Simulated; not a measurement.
**Predicting a coupling of CaMn2O4 from a short series in U**

One exchange coupling of CaMn2O4 was computed for several values of U. Fit a simple law to all rows but one, and predict the row left out.

Calculated with an electronic-structure code; LDA with U = 4 eV on Mn d; plane-wave spin-polarised DFT, collinear, default PAW files, exchange couplings from one run's states.

In doubt: couplings from runs with rigid moments are approximate, which bears on exchange couplings and what follows from them; warnings of the run leave room for a lower electronic state (in some of the runs), so energies may not be the lowest and differences between runs may mislead.

**1. Set-up**

It takes space group P-1 (No. 2, triclinic). The conventional cell has a = 3.285 Å, b = 4.993 Å, c = 5.861 Å, α = 67.96°, β = 80.50°, γ = 82.22°. Nearest to Ca lie 6 O at 2.35 to 2.42 Å. Nearest to Mn lie 5 O at 1.89 to 2.19 Å. Nearest to O lie 3 Mn at 1.92 to 2.19 Å and 1 Ca at 2.42 Å. Nearest to O lie 2 Mn at 1.89 to 1.95 Å and 2 Ca at 2.35 to 2.37 Å. Farther neighbours and most contacts between anions are not listed.

**2. The reference run**

File input.yaml:

```yaml
crystal:
  lattice:
    - [3.2851743701, 0.0, 0.0]
    - [0.6761273986, 4.9470326306, 0.0]
    - [0.9677180342, 2.0880142003, 5.3907668666]
  atoms:
    - { symbol: Ca, position: [0.0, 0.0, 0.5] }
    - { symbol: Mn, position: [0.30173847, 0.28043754, 0.96045079], spin: 3.2 }
    - { symbol: Mn, position: [0.69826153, 0.71956246, 0.03954921], spin: -3.2 }
    - { symbol: O, position: [0.84987375, 0.52720841, 0.80326468] }
    - { symbol: O, position: [0.15012625, 0.47279159, 0.19673532] }
    - { symbol: O, position: [0.40773567, 0.02338894, 0.78489355] }
    - { symbol: O, position: [0.59226433, 0.97661106, 0.21510645] }
magnetization:
  spin_polarized: true
kpoints:
  mp_grid: { grid: [8, 6, 4] }
  band_path:
    path:
      - [0.0, 0.0, 0.0]
      - [0.0, -0.5, 0.0]
      - [-0.5, 0.0, 0.0]
      - [0.0, 0.0, 0.0]
      - [0.0, 0.0, -0.5]
      - [-0.5, -0.5, -0.5]
      - [0.0, 0.0, 0.0]
    npoints: 11
hamiltonian:
  xc: lda
  hubbard:
    sites: [{ species: Mn, l: d, u_eff: 4.0, starting_ns: occupation_matrices }]
    projectors: ortho-atomic
scf:
  occupations: { method: fermi_dirac, width: 0.1 }
  lower_state_search: "off"
output:
  write_bands: true
  eigenstates:
    nscf_kmesh: { grid: [10, 6, 6] }
    top_band: c64
    exchange_couplings: { magnetic: [{ species: Mn }], moments: rigid }
checkpoint:
  read: ground.run
```

Run with:

```
$ dft run input.yaml --threads 4 --pin off --max-ram 8192MiB --backend cpu --events-out ev --progress --plain --runs-dir out
```

Numbers of over 12 decimals in the logs are rounded to 6 here.

Log:

```text
[...]
k-point 1 ↑: bands = [... 28 lower, 6.5151, 6.7883, 7.0412, 7.7448, 10.4095, 11.3390, 11.6147, 11.8653, ... 7 higher]
  k-point 2 ↑: bands = [... 28 lower, 6.5477, 6.7020, 6.9421, 7.7597, 10.3477, 11.4074, 11.6690, 11.8367, ... 7 higher]
  k-point 99 ↓: bands = [... 28 lower, 6.2187, 6.4710, 6.5136, 7.3295, 10.4592, 11.6025, 11.7609, 11.9177, ... 7 higher]
Occupation matrices written to <dir>
[key lines of the parts left out:]
SCF converged after 14 iterations
Magnetization: 0.0000 μB (32.0000 up, 32.0000 down)
Free energy (F): -11676.304217 eV
Fermi energy:    8.752692 eV
```

Elapsed: 3.2 min, on 4 threads of Arm Neoverse V1, shared host; peak memory 2.3 GiB; 12 min of CPU time.

The state is antiferromagnetic, the couplings are taken by the formula for rigid moments, and E = −Σ J_ij e_i·e_j over ordered pairs of unit vectors. The series follows the Mn–Mn pairs at 2.91 Å that are the strongest in this run. The other runs read the same saved state with another U_eff and converge it again.

**3. The series**

| U (eV) | J (meV) | mean-field temperature (K) | largest moment (μB) | cheapest rotation on the mesh | gap |
| --- | --- | --- | --- | --- | --- |
| 0 | -24.91 | 430 | 2.96 | not negative | open |
| 1.6 | -18.76 | 309 | 3.10 | not negative | open |
| 2.8 | ? | ? | ? | ? | ? |
| 4 | -11.79 | 192 | 3.25 | not negative | open |
| 5.2 | -9.277 | 154 | 3.31 | not negative | open |
| 6.4 | -7.254 | 126 | 3.38 | not negative | open |

The cheapest rotation is the lowest energy of a small turn of the moments; a negative one marks a state that is not the lowest by its couplings. Wanted: J at U = 2.8 eV.

**4. The fit**

As a first guess: antiferromagnetic exchange by virtual hops, direct or through an anion, goes as t²/(U + Δ) in its simplest form, with a hopping t and an offset Δ that U does not change. Then 1/|J| is a straight line in U: 1/|J| = a + b U.

| x = U | y = 1/\|J\| | x − x̄ | y − ȳ | fit |
| --- | --- | --- | --- | --- |
| 0 | 0.04014 | -3.44 | -0.0446 | 0.03341 |
| 1.6 | 0.05330 | -1.84 | -0.0315 | 0.05730 |
| 4 | 0.08482 | 0.560 | 3.5e-5 | 0.09315 |
| 5.2 | 0.1078 | 1.76 | 0.0230 | 0.1111 |
| 6.4 | 0.1379 | 2.96 | 0.0531 | 0.1290 |

With x̄ = 3.440 and ȳ = 0.08478, least squares gives b = Σ(x − x̄)(y − ȳ)/Σ(x − x̄)² = 0.01493 and a = ȳ − b x̄ = 0.03341. At x = 2.8 the line gives y = 0.07522, so J = -13.3 meV.

**5. Summary of results**

* J predicted by the fit: -13.3 meV
* J of the withheld run: -14.9 meV
* mean-field temperature of the withheld run: 242 K
* largest moment of the withheld run: 3.18 μB
* its cheapest rotation and gap: not negative, open

The fit predicts -13.3 meV, and the withheld run gave -14.9 meV: a miss of 11 %. The line holds the rows used within 21 % of J, so this law does not describe the series. No offset Δ is read from this fit. A straight line in J itself holds these rows as well or better (within 15 %), so the series does not single out the hopping form. In 1 of the 6 runs the program gave no Tyablikov temperature (unstable interpolation). At constrained moments the reference run gives -11.6 meV for these pairs.

To bear in mind: Couplings at rigid moments can miss size and sign. Temperatures are mean-field values for classical spins, which lie above the model's own transition. Against total energies, these couplings put the other orders at 0.40 meV («antiferro q=(0,0,1/2) +−+−», self-consistent 0.32), 19 meV («antiferro q=(0,1/2,0) +−−+», self-consistent 19), 24 meV («antiferro q=(1/2,1/2,0) +−−+», self-consistent 29) and 55 meV («ferro ++», self-consistent 58) a magnetic atom above «antiferro +−» (free energies at a smearing of 0.1 eV; pairs out to 11.9 Å, the last 1 Å of which moves the sums by up to 0.0041 meV; q in fractions of the reciprocal vectors of the smallest cell). The cell is a computed entry of a database, at its computed volume; whether it is the phase that this substance takes at low temperature was not checked, so the results belong to this structure alone. Left out of this account: 4 Monte Carlo runs that failed a check (kept pairs that miss the full mean field or do not join the spins in all directions, a cold end out of equilibrium, or a doubtful anisotropy). The program's own search for lower states was off in the run that this rests on.

[Logs and program files are shortened in this print: banners, set-up blocks, solver, clock and traceback lines can be left out without a mark of their own.]

[Logs are printed without paths, hosts, clocks, repeated set-up lines and the standing remarks that a program may print on its own settings, such as how far it seeks lower states.]

[Hosts, paths, dates, database ids (printed as entryN), source tags and the programs' standing remarks are cut or masked in the printed files.]

[Where a cell is said to come from a database of computed structures, the database is the Materials Project.]
